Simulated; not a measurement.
**Charge state 0 of Lu_Sr-I_O in SrO (Fm-3m)**

Aim: the structure, spin and electronic states of Lu_Sr-I_O in SrO (Fm-3m) with charge 0. The model is a cell of 54 host atoms with 1 Sr and 1 O taken out and 1 Lu and 1 I put in.

Program: an electronic-structure code. Level of theory: plane-wave PAW DFT, r2SCAN; relaxation and single points of a defect supercell. Results are calculated unless marked as measured.

## Step 1: The starting structure

The cell holds 54 atoms: 26 Sr, 26 O, 1 Lu and 1 I. Cell: a = 10.947 Å, b = 10.947 Å, c = 10.947 Å, α = 60.0°, β = 60.0°, γ = 60.0°. It derives from SrO (space group Fm-3m). Nearest the centre at fractional (0.417, 0.583, 0.583): Lu27 at 1.29 Å, I36 at 1.29 Å, O34 at 2.88 Å, O30 at 2.88 Å, Sr15 at 2.88 Å, Sr11 at 2.88 Å, O52 at 2.88 Å, O48 at 2.88 Å.

Coordinates:

```xyz
54
Lattice="0.0000 7.7404 7.7404 7.7404 0.0000 7.7404 7.7404 7.7404 0.0000" Properties=species:S:1:pos:R:3 pbc="T T T"
Sr    2.5801    2.5801    2.5801
O     0.0000    0.0000    0.0000
Sr    5.1603    5.1603    2.5801
O     2.5801    2.5801    0.0000
Sr    7.7404    7.7404    2.5801
O     5.1603    5.1603    0.0000
Sr    5.1603    2.5801    5.1603
O     2.5801    0.0000    2.5801
Sr    7.7404    5.1603    5.1603
O     5.1603    2.5801    2.5801
Sr   10.3205    7.7404    5.1603
O     7.7404    5.1603    2.5801
Sr    7.7404    2.5801    7.7404
O     5.1603    0.0000    5.1603
Sr   10.3205    5.1603    7.7404
O     7.7404    2.5801    5.1603
Sr   12.9007    7.7404    7.7404
O    10.3205    5.1603    5.1603
Sr    2.5801    5.1603    5.1603
O     0.0000    2.5801    2.5801
Sr    5.1603    7.7404    5.1603
O     2.5801    5.1603    2.5801
Sr    7.7404   10.3205    5.1603
O     5.1603    7.7404    2.5801
Sr    5.1603    5.1603    7.7404
O     2.5801    2.5801    5.1603
Lu    7.7404    7.7404    7.7404
O     5.1603    5.1603    5.1603
Sr   10.3205   10.3205    7.7404
O     7.7404    7.7404    5.1603
Sr    7.7404    5.1603   10.3205
O     5.1603    2.5801    7.7404
Sr   10.3205    7.7404   10.3205
O     7.7404    5.1603    7.7404
Sr   12.9007   10.3205   10.3205
I    10.3205    7.7404    7.7404
Sr    2.5801    7.7404    7.7404
O     0.0000    5.1603    5.1603
Sr    5.1603   10.3205    7.7404
O     2.5801    7.7404    5.1603
Sr    7.7404   12.9007    7.7404
O     5.1603   10.3205    5.1603
Sr    5.1603    7.7404   10.3205
O     2.5801    5.1603    7.7404
Sr    7.7404   10.3205   10.3205
O     5.1603    7.7404    7.7404
Sr   10.3205   12.9007   10.3205
O     7.7404   10.3205    7.7404
Sr    7.7404    7.7404   12.9007
O     5.1603    5.1603   10.3205
Sr   10.3205   10.3205   12.9007
O     7.7404    7.7404   10.3205
Sr   12.9007   12.9007   12.9007
O    10.3205   10.3205   10.3205
```

The host's dielectric constants go in as inputs: 3.86 for the electrons alone, 21.43 with the ions, computed on the host (DFPT, PBEsol, on the r2SCAN cell), and a cell off the functional's own equilibrium shifts the ionic part.

The cell's shortest repeat is 10.9 Å.

The total moment is held at 2 μB.

## Step 2: Relaxation, r2SCAN

Each atom starts 0.05 Å or so off its site in a random direction: a symmetric start keeps its symmetry, and would miss off-centre moves and Jahn–Teller distortions. Forces are taken at one point at (¼, ¼, ¼). The moment is locked at 2 μB to get this spin state; other moments, where tried, are runs of their own.

q0_M2.relax/input.yaml reads:

```yaml
crystal:
  lattice:
    - [0.0, 2.58013597, 2.58013597]
    - [2.58013597, 0.0, 2.58013597]
    - [2.58013597, 2.58013597, 0.0]
  atoms:
    - { symbol: Sr, position: [0.5, 0.5, 0.5] }
    - { symbol: O, position: [0.0, 0.0, 0.0] }
  supercell: [3, 3, 3]
  defects:
    - { substitution: { at: 26, symbol: Lu } }
    - { substitution: { at: 35, symbol: I } }
basis:
  ecutwfc: 500
  xc_grid: 2
hamiltonian:
  xc: r2scan
  pseudopotentials: { kind: paw, paw: { folder: soft_1 } }
kpoints:
  mp_grid: { grid: [1, 1, 1], shift: [0.25, 0.25, 0.25] }
magnetization:
  spin_polarized: true
  initial_magnetization: 2
  spin_locking: { lock_magnetization: hard }
scf:
  occupations: { method: fixed }
  max_iter: 60
output:
  forces: true
  charged_corrections:
    epsilon: 3.86
    static_epsilon: 21.43
    defect_position: [0.416667, 0.583333, 0.583333]
relax:
  f_tol: 0.02
  max_steps: 80
  random_displacement: { amplitude: 0.05, seed: 6296 }
checkpoint:
  write: "../q0_M2.relax.run"
  compress: false
  write_wavefunctions: true
  write_every: 100000
```

Command:

```
$ dft run input.yaml --threads 4 --pin off --max-ram 15073MiB --backend cpu --events-out ev --progress --plain --runs-dir out
```

Numbers of over 12 decimals in the logs are rounded to 6 here.

Log:

```text
[... repeated set-up lines and file paths are left out, and long positions are rounded to six places ...]
Warning: This run holds its total moment fixed (magnetization.spin_locking.lock_magnetization: hard) and mixes its density by anderson or broyden (scf.mixing.algorithm, typed or taken by auto). [...]
Engine: dft, aarch64-unknown-linux-gnu
Pseudopotentials: kind: paw
Pseudopotential: Sr, paw, valence charge 10, recommended cutoff 500 eV (meta_gga), soft_1/Sr.paw
Pseudopotential: O, paw, valence charge 6, recommended cutoff 500 eV (meta_gga), soft_1/O.paw
Pseudopotential: Lu, paw, valence charge 25, recommended cutoff 500 eV (meta_gga), soft_1/Lu.paw
Pseudopotential: I, paw, valence charge 17, recommended cutoff 500 eV (meta_gga), soft_1/I.paw
Functional definition: r2SCAN
  parameter k0 = 0.174
  parameter k1 = 0.065
  parameter a1 = 4.9479
  exchange = r2scan_x(k0 = k0, k1 = k1, a1 = a1)
  correlation = r2scan_c
Crystal: 54 atoms, lattice volume = 927.516 Å³
Basis set: ecut = 500 eV, 23505 PW (Γ), exchange–correlation on 160×160×160 points (8 copies of the dense FFT grid, shifted against one another)
Bands: 284, of which v1, the nominal top of the filled ones, is band 229 counted from 1 (228 counted from 0)
Symmetry: 1 space group operations
k-points: 1
Non-local potential: Sr, projectors of the file, l = 0: 3, l = 1: 2, l = 2: 2
Non-local potential: O, projectors of the file, l = 0: 2, l = 1: 2, l = 2: 1
Non-local potential: Lu, projectors of the file, l = 0: 3, l = 1: 2, l = 2: 2, l = 3: 3
Non-local potential: I, projectors of the file, l = 0: 2, l = 1: 2, l = 2: 2, l = 3: 1
PAW form: soft (Blöchl's): semilocal exchange-correlation on the pseudo side does not see the compensation charge
PAW frozen core: Sr, regenerated for the run's functional (the file was generated under x = pbe(κ = 0.804, μ = 0.219515), c = pbe(β = 0.066725))
PAW frozen core: O, regenerated for the run's functional (the file was generated under x = pbe(κ = 0.804, μ = 0.219515), c = pbe(β = 0.066725))
PAW frozen core: Lu, regenerated for the run's functional (the file was generated under x = pbe(κ = 0.804, μ = 0.219515), c = pbe(β = 0.066725))
PAW frozen core: I, regenerated for the run's functional (the file was generated under x = pbe(κ = 0.804, μ = 0.219515), c = pbe(β = 0.066725))
PAW one-centre angular grid: Sr, 302 points (default); XC on 160 Gauss nodes
PAW one-centre angular grid: O, 302 points (default); XC on 160 Gauss nodes
PAW one-centre angular grid: Lu, 974 points (default); XC on 160 Gauss nodes
PAW one-centre angular grid: I, 590 points (default); XC on 160 Gauss nodes
Initial density: superposition of atomic densities (chi_scale 0.1, normalization cell, long waves kept (reshape's long-wave potential 0.05 eV rms))
Starting moments: Σ|m| = 2 μB on 54 of 54 sites
Initial wavefunctions: pseudopotential atomic-orbital guess
Functional: x = r2scan, c = r2scan; τ floored in thin density (d = 2e-4 eV/Å³)
SCF iter   1: F=—  HF=-129571.644795 eV  |F-HF|=—  |Δ(HF+E_count)|=         —  Δρ=4.08e-2 (↑4.08e-2 ↓3.96e-2)  dr2=5.01e1  dr2_τ=5.68e-1  dr2_m=8.30e-2  M=2.000 μB ∫|m|=2.032 μB  β_m=1.20  ethr=3.10e-3  ⟨swp⟩=8.0  Hψ=2332  notcnv=0  defer=96
preconditioner: auto → Resta (q_TF=auto, 2.426 Å⁻¹)  ε∞=3.4  [insulator: Δε(μ)=0.237 eV  Ē_g=15.418 eV  n_scr=228 (ndim 8)  ℏωp=24.0 eV  f_vac=0.000  ε∞_Penn≈3.4]
spin=Collinear: Resta preconditioning applied to the charge; magnetization (m = ρ↑ − ρ↓) channel mixes plain (no charge-response kernel on spin).
SCF iter   2: F=—  HF=-129567.301135 eV  |F-HF|=—  |Δ(HF+E_count)|=    4.34e0  Δρ=1.66e-2 (↑1.66e-2 ↓1.66e-2)  dr2=1.09e1  dr2_τ=1.95e-1  dr2_m=5.51e-3  M=2.000 μB ∫|m|=2.167 μB  β_m=1.20  ethr=3.10e-3  ⟨swp⟩=3.0  Hψ=1093  notcnv=0  defer=103  κ⁻¹=1.0e0(r=1)
SCF iter   3: F=—  HF=-129567.288877 eV  |F-HF|=—  |Δ(HF+E_count)|=   1.23e-2  Δρ=1.06e-2 (↑1.06e-2 ↓1.05e-2)  dr2=4.94e0  dr2_τ=3.55e-2  dr2_m=5.02e-4  M=2.000 μB ∫|m|=2.171 μB  β_m=1.20  ethr=2.37e-3  ⟨swp⟩=3.0  Hψ=719  notcnv=0  defer=103  κ⁻¹=3.6e-2(r=2)
SCF iter   4: F=—  HF=-129568.347205 eV  |F-HF|=—  |Δ(HF+E_count)|=    1.06e0  Δρ=3.88e-3 (↑3.87e-3 ↓3.88e-3)  dr2=6.23e-1  dr2_τ=6.13e-3  dr2_m=1.13e-3  M=2.000 μB ∫|m|=2.160 μB  β_m=1.20  ethr=1.08e-3  ⟨swp⟩=3.0  Hψ=1174  notcnv=0  defer=105  κ⁻¹=8.8e-3(r=3)
SCF iter   5: F=—  HF=-129568.484400 eV  |F-HF|=—  |Δ(HF+E_count)|=   1.37e-1  Δρ=2.33e-3 (↑2.33e-3 ↓2.33e-3)  dr2=1.59e-1  dr2_τ=2.03e-3  dr2_m=1.08e-4  M=2.000 μB ∫|m|=2.165 μB  β_m=1.20  ethr=1.36e-4  ⟨swp⟩=3.0  Hψ=1081  notcnv=0  defer=106  κ⁻¹=1.0e-3(r=4)
SCF iter   6: F=—  HF=-129568.523820 eV  |F-HF|=—  |Δ(HF+E_count)|=   3.94e-2  Δρ=8.20e-4 (↑8.20e-4 ↓7.83e-4)  dr2=1.54e-2  dr2_τ=2.61e-4  dr2_m=2.07e-4  M=2.000 μB ∫|m|=2.178 μB  β_m=1.20  ethr=3.47e-5  ⟨swp⟩=4.0  Hψ=944  notcnv=0  defer=106  κ⁻¹=1.9e-4(r=5)
SCF iter   7: F=—  HF=-129568.526463 eV  |F-HF|=—  |Δ(HF+E_count)|=   2.64e-3  Δρ=2.96e-4 (↑2.75e-4 ↓2.96e-4)  dr2=2.49e-3  dr2_τ=4.18e-5  dr2_m=2.45e-5  M=2.000 μB ∫|m|=2.174 μB  β_m=1.20  ethr=3.37e-6  ⟨swp⟩=3.0  Hψ=1050  notcnv=0  defer=106  κ⁻¹=7.7e-5(r=6)
SCF iter   8: F=—  HF=-129568.528756 eV  |F-HF|=—  |Δ(HF+E_count)|=   2.29e-3  Δρ=1.36e-4 (↑1.34e-4 ↓1.36e-4)  dr2=3.37e-4  dr2_τ=1.06e-5  dr2_m=3.37e-6  M=2.000 μB ∫|m|=2.171 μB  β_m=1.20  ethr=5.43e-7  ⟨swp⟩=2.5  Hψ=1032  notcnv=0  defer=106  κ⁻¹=9.6e-6(r=7)
SCF iter   9: F=—  HF=-129568.529083 eV  |F-HF|=—  |Δ(HF+E_count)|=   3.28e-4  Δρ=8.20e-5 (↑8.20e-5 ↓8.18e-5)  dr2=1.13e-4  dr2_τ=3.56e-6  dr2_m=4.73e-7  M=2.000 μB ∫|m|=2.172 μB  β_m=1.20  ethr=7.35e-8  ⟨swp⟩=2.5  Hψ=949  notcnv=0  defer=106  κ⁻¹=1.3e-6(r=8)
SCF iter  10: F=—  HF=-129568.529254 eV  |F-HF|=—  |Δ(HF+E_count)|=   1.71e-4  Δρ=4.66e-5 (↑4.60e-5 ↓4.66e-5)  dr2=4.03e-5  dr2_τ=8.70e-7  dr2_m=1.77e-7  M=2.000 μB ∫|m|=2.172 μB  β_m=1.20  ethr=2.47e-8  ⟨swp⟩=2.0  Hψ=927  notcnv=0  defer=106  κ⁻¹=2.4e-6(r=8)
SCF iter  11: F=—  HF=-129568.529279 eV  |F-HF|=—  |Δ(HF+E_count)|=   2.48e-5  Δρ=2.11e-5 (↑2.11e-5 ↓1.97e-5)  dr2=8.39e-6  dr2_τ=7.78e-8  dr2_m=5.28e-8  M=2.000 μB ∫|m|=2.171 μB  β_m=1.20  ethr=2.18e-9  ⟨swp⟩=4.0  Hψ=2447  notcnv=0  κ⁻¹=1.4e-6(r=8)
SCF iter  12: F=-129568.529278 eV  HF=-129568.529277 eV  |F-HF|=8.48e-8  |Δ(HF+E_count)|=   1.80e-6  Δρ=6.32e-6 (↑6.32e-6 ↓6.21e-6)  dr2=9.83e-7  dr2_τ=1.03e-8  dr2_m=1.42e-8  M=2.000 μB ∫|m|=2.171 μB  ethr=1.83e-9  ⟨swp⟩=5.0  Hψ=1931  notcnv=0
SCF 1 converged in 12 iterations: F = -129568.529278 eV  dr2 = 9.83e-7
  greatest PAW one-centre occupation: 0.999 electrons in one spin orbital (limit 2), on the I atom at site 35 (counted from 0), in its partial waves of l = 2
[...]
relax step   6: F+E_penalty+E_count = -129574.01833444 eV  Δ(F+E_penalty+E_count) = -1.868e-2 eV  max|allowed force component| = 1.586e-1 eV/Å  Δτ_max = 0.0368 Å  (7 SCF iters, dr2 threshold 1.27e-5 eV, accepted)
relax step   7: F+E_penalty+E_count = -129574.02118093 eV  Δ(F+E_penalty+E_count) = -2.846e-3 eV  max|allowed force component| = 1.041e-1 eV/Å  Δτ_max = 0.0206 Å  (7 SCF iters, dr2 threshold 2.09e-6 eV, accepted)
relax step   8: F+E_penalty+E_count = -129574.02329544 eV  Δ(F+E_penalty+E_count) = -2.115e-3 eV  max|allowed force component| = 4.558e-2 eV/Å  Δτ_max = 0.0215 Å  (7 SCF iters, dr2 threshold 1.78e-6 eV, accepted)
SCF iter   1: F=—  HF=-129574.021919 eV  |F-HF|=—  |Δ(HF+E_count)|=         —  Δρ=1.80e-4 (↑1.80e-4 ↓1.68e-4)  dr2=8.58e-4  dr2_τ=2.24e-3  dr2_m=2.66e-6  M=2.000 μB ∫|m|=2.260 μB  β_m=1.20  ethr=1.42e-6  ⟨swp⟩=6.0  Hψ=1226  notcnv=0  defer=106
SCF iter   2: F=—  HF=-129574.022601 eV  |F-HF|=—  |Δ(HF+E_count)|=   6.82e-4  Δρ=1.03e-4 (↑1.02e-4 ↓1.03e-4)  dr2=3.07e-4  dr2_τ=4.43e-6  dr2_m=7.57e-8  M=2.000 μB ∫|m|=2.260 μB  β_m=1.20  ethr=1.87e-7  ⟨swp⟩=2.0  Hψ=1075  notcnv=0  defer=106  κ⁻¹=1.0e0(r=1)
SCF iter   3: F=—  HF=-129574.022553 eV  |F-HF|=—  |Δ(HF+E_count)|=   4.76e-5  Δρ=5.54e-5 (↑5.54e-5 ↓5.52e-5)  dr2=7.74e-5  dr2_τ=1.35e-6  dr2_m=2.34e-8  M=2.000 μB ∫|m|=2.260 μB  β_m=1.20  ethr=6.70e-8  ⟨swp⟩=2.0  Hψ=790  notcnv=0  defer=104  κ⁻¹=3.4e-2(r=2)
SCF iter   4: F=—  HF=-129574.024299 eV  |F-HF|=—  |Δ(HF+E_count)|=   1.75e-3  Δρ=2.22e-5 (↑2.22e-5 ↓2.19e-5)  dr2=1.00e-5  dr2_τ=1.94e-7  dr2_m=5.02e-9  M=2.000 μB ∫|m|=2.260 μB  β_m=1.20  ethr=1.69e-8  ⟨swp⟩=2.0  Hψ=928  notcnv=0  defer=103  κ⁻¹=1.2e-3(r=3)
SCF iter   5: F=—  HF=-129574.024301 eV  |F-HF|=—  |Δ(HF+E_count)|=   1.92e-6  Δρ=1.09e-5 (↑1.06e-5 ↓1.09e-5)  dr2=2.86e-6  dr2_τ=4.24e-8  dr2_m=3.45e-9  M=2.000 μB ∫|m|=2.260 μB  β_m=1.20  ethr=2.19e-9  ⟨swp⟩=2.5  Hψ=847  notcnv=0  defer=103  κ⁻¹=3.0e-4(r=4)
SCF iter   6: F=—  HF=-129574.024301 eV  |F-HF|=—  |Δ(HF+E_count)|=   4.09e-7  Δρ=2.39e-6 (↑2.38e-6 ↓2.39e-6)  dr2=2.11e-7  dr2_τ=3.45e-9  dr2_m=3.48e-9  M=2.000 μB ∫|m|=2.260 μB  β_m=1.20  ethr=6.25e-10  ⟨swp⟩=2.0  Hψ=913  notcnv=0  defer=103  κ⁻¹=5.0e-5(r=5)
SCF iter   7: F=-129574.024301 eV  HF=-129574.024301 eV  |F-HF|=1.88e-8  |Δ(HF+E_count)|=   3.97e-8  Δρ=1.79e-6 (↑1.79e-6 ↓1.78e-6)  dr2=8.48e-8  dr2_τ=1.35e-9  dr2_m=1.93e-10  M=2.000 μB ∫|m|=2.260 μB  ethr=2.18e-11  ⟨swp⟩=5.0  Hψ=1953  notcnv=0
SCF 9 converged in 7 iterations: F = -129574.024301 eV  dr2 = 8.48e-8
relax step   9: F+E_penalty+E_count = -129574.02430098 eV  Δ(F+E_penalty+E_count) = -1.006e-3 eV  max|allowed force component| = 5.487e-3 eV/Å  Δτ_max = 0.0070 Å  (7 SCF iters, accepted)
NSCF: frozen V_eff on 1 k-points
the band table was solved once a step of the walk had ended and its energy, with any forces and stress, was formed, with the checks that follow a solve (2978 applications of the Hamiltonian). They found nothing against the state; [...]
iter 1 solved again at ethr=1.85e-11 eV; its pass at ethr=3.10e-3 eV (dr2=8.48e-8 eV) is discarded
SCF iter   1: F=—  HF=-129574.024301 eV  |F-HF|=—  |Δ(HF+E_count)|=         —  Δρ=1.79e-6 (↑1.79e-6 ↓1.78e-6)  dr2=8.48e-8  dr2_τ=1.35e-9  dr2_m=1.93e-10  M=2.000 μB ∫|m|=2.260 μB  β_m=1.20  ethr=1.85e-11  ⟨swp⟩=2.0  Hψ=1616  notcnv=0
SCF iter   2: F=-129574.024301 eV  HF=-129574.024301 eV  |F-HF|=1.35e-8  |Δ(HF+E_count)|=   1.47e-8  Δρ=1.33e-6 (↑1.33e-6 ↓1.33e-6)  dr2=4.83e-8  dr2_τ=7.18e-10  dr2_m=7.92e-12  M=2.000 μB ∫|m|=2.260 μB  ethr=1.85e-11  ⟨swp⟩=3.5  Hψ=1395  notcnv=0
SCF 10 converged in 2 iterations: F = -129574.024301 eV  dr2 = 4.83e-8
NSCF: frozen V_eff on 1 k-points
the band table was solved once a step of the walk had ended and its energy, with any forces and stress, was formed, with the checks that follow a solve (2004 applications of the Hamiltonian). They found nothing against the state; [...]
SCF converged after 2 iterations
Stability not checked: this state was not tested for a lower state beside it, because the mixer in use, unlike msr1, does not test its closes by its own steps (another_mixer; see scf.mixing.algorithm and scf.lower_state_search)
Magnetization: 2.0000 μB (230.0000 up, 228.0000 down)
Absolute magnetization: 2.2517 μB (∫|ρ↑−ρ↓|, with the PAW one-centre terms)
Spin contamination: 0.0011 ħ² per cell (⟨S²⟩ above its minimum at these occupations)
Per-site moments (μB) at R_I (Å): [(0.017249, 1.053855), (-0.00411759, 0.977512), (0.015567, 1.064353), [... 51 left out ...]
Free energy (F): -129574.024301 eV
Harris-Foulkes:  -129574.024301 eV  (|F-HF|=1.35e-8)
Internal energy: -129574.024301 eV  (E = F + TS)
E sigma→0 (E₀):  -129574.024301 eV
Fermi energy:    12.041982 (↑ 12.041982, ↓ 7.975570) eV
--- Per-component energies (eV) ---
  E_band       = -2094.789971
  E_kinetic    = 11151.071086
  E_local      = -34136.874646  (includes V_loc(G=0)·N_el)
  E_nonlocal   = 8177.581615
  E_hartree    = 11106.834427
  E_xc         = -6505.305323
  E_vxc        = -7586.472023  (∫ρ·V_xc dr)
  E_paw        = -87019.288780  (= ΣΔE_a)
  E_vpaw       = -2346.971615  (= ΣTr[D̂ρ^β])
  E_aug_tail   = 0.006233  (compensation charges beyond the density's cutoff)
  E_vtau       = 433.197789  (kinetic-family band-sum trace: ∫τ·v_τ [+ j·A + Jᵃ·Aᵃ] dr)
  E_ewald      = -32344.167696
  E_core_change = -3.881215  (= ΣΔE_core)
  E_smearing   = -0.000000  (= −TS)
  E_closure    = -0.000000  (closes the sum)
  Σ components = -129574.024301   (vs F -129574.024301, Δ=0.00e0)
--- Forces (eV/Å), atoms counted from 1 ---
  atom   1  Sr    -0.00100347     0.00001477    -0.00020181
  atom   2  O     -0.00290518    -0.00004514    -0.00014242
  [... 8 atoms left out ...]
  atom  11  Sr     0.00141416     0.00095380     0.00044186
  [... 3 atoms left out ...]
  atom  15  Sr     0.00283076     0.00087892     0.00144210
  [... 11 atoms left out ...]
  atom  27  Lu     0.00187590     0.00112331     0.00320081
  [... 1 atom left out ...]
  atom  29  Sr     0.00169149     0.00100931    -0.00178392
  atom  30  O     -0.00112279     0.00228328    -0.00014689
  [... 2 atoms left out ...]
  atom  33  Sr     0.00334650    -0.00194605     0.00067194
  atom  34  O     -0.00230666     0.00161731     0.00182737
  [... 1 atom left out ...]
  atom  36  I     -0.00185275     0.00121723    -0.00178106
  [... 11 atoms left out ...]
  atom  48  O     -0.00019541    -0.00247320    -0.00226827
  [... 3 atoms left out ...]
  atom  52  O     -0.00169327    -0.00181376    -0.00360253
  [... 2 atoms left out ...]
  max |Σ_I F_I| component: 9.99e-3 eV/Å
--- Band table (eV) ---
  k-point 0 ↑: bands = ["-46.9142", "-37.2813", "-37.2666", "-37.2528", [... 276 left out ...] "15.9317", "16.0160", "16.1088", "16.2077"]
  k-point 0 ↓: bands = ["-46.8946", "-37.2822", "-37.2674", "-37.2528", [... 276 left out ...] "15.9887", "16.0761", "16.1926", "16.2749"]
--- Relaxed structure (9 steps of the walk, 9 accepted, 0 SCFs on fresh bases) ---
  F+E_penalty+E_count = -129574.02430098 eV   max|allowed force component| = 5.487e-3 eV/Å
  atoms:
    - { symbol: Sr, position: [0.168909, 0.165988, 0.166034] }
    - { symbol: O, position: [-0.006940, 0.006028, 0.006049] }
    [... 8 atoms left out ...]
    - { symbol: Sr, position: [0.144453, 0.480608, 0.855598] }
    [... 3 atoms left out ...]
    - { symbol: Sr, position: [0.144467, 0.855518, 0.480609] }
    [... 11 atoms left out ...]
    - { symbol: Lu, position: [0.519781, 0.480019, 0.480142] }
    [... 1 atom left out ...]
    - { symbol: Sr, position: [0.518180, 0.479883, 0.855544] }
    - { symbol: O, position: [0.352217, 0.347379, 0.646054] }
    [... 2 atoms left out ...]
    - { symbol: Sr, position: [0.518243, 0.855462, 0.479873] }
    - { symbol: O, position: [0.352153, 0.646071, 0.347398] }
    [... 1 atom left out ...]
    - { symbol: I, position: [0.336160, 0.663352, 0.663339] }
    [... 11 atoms left out ...]
    - { symbol: O, position: [0.653071, 0.346656, 0.646652] }
    [... 3 atoms left out ...]
    - { symbol: O, position: [0.653082, 0.646660, 0.346694] }
    [... 2 atoms left out ...]
```

Wall time 6.4 min (4 threads of Arm Neoverse V2, shared host); peak memory 4.1 GiB; 25 min of CPU time.

The steps of the relaxation:

```tsv
step	energy less that of the first step (eV)	largest force component (eV/Å)
1	0.0000	5.9528
2	-4.0824	2.1791
3	-5.1865	1.3772
4	-5.3850	1.3611
5	-5.4704	0.3918
6	-5.4891	0.1586
7	-5.4919	0.1041
8	-5.4940	0.0456
9	-5.4950	0.0055
```

The atoms that moved most (Å, from the sites as typed, ahead of the random displacement, the mean shift of all atoms taken out):

```tsv
atom	dx	dy	dz	length
Sr15	0.019	-0.318	0.005	0.318
Sr11	0.020	0.005	-0.317	0.318
Sr33	0.013	-0.010	0.317	0.318
Sr29	0.014	0.317	-0.010	0.317
Lu27	-0.311	0.004	0.003	0.311
Sr17	0.301	-0.004	-0.004	0.301
O30	-0.054	-0.009	0.260	0.265
O34	-0.053	0.259	-0.009	0.264
```

The largest force component ends at 0.0055 eV/Å, within the tolerance of 0.02 eV/Å. The energy fell by 5.50 eV, counted from the randomly displaced start.

The atoms nearest to the centre after the run:

```tsv
atom	distance (Å)
I36	1.239
Lu27	1.598
O52	2.680
O48	2.680
O30	2.684
O34	2.684
Sr33	3.174
Sr29	3.174
Sr15	3.185
Sr11	3.185
```

[end of part 1 of 2]

[Logs are printed without paths, hosts, clocks, repeated set-up lines and the standing remarks that a program may print on its own settings, such as how far it seeks lower states.]

[Hosts, paths, dates, database ids (printed as entryN), source tags and the programs' standing remarks are cut or masked in the printed files.]

[A defect's name tells the site on which it was built; relaxed atoms can leave that site.]

[For some hosts the program warned that the k-mesh of the response run may be too coarse for force constants and the static dielectric constant; such warnings are not shown here.]
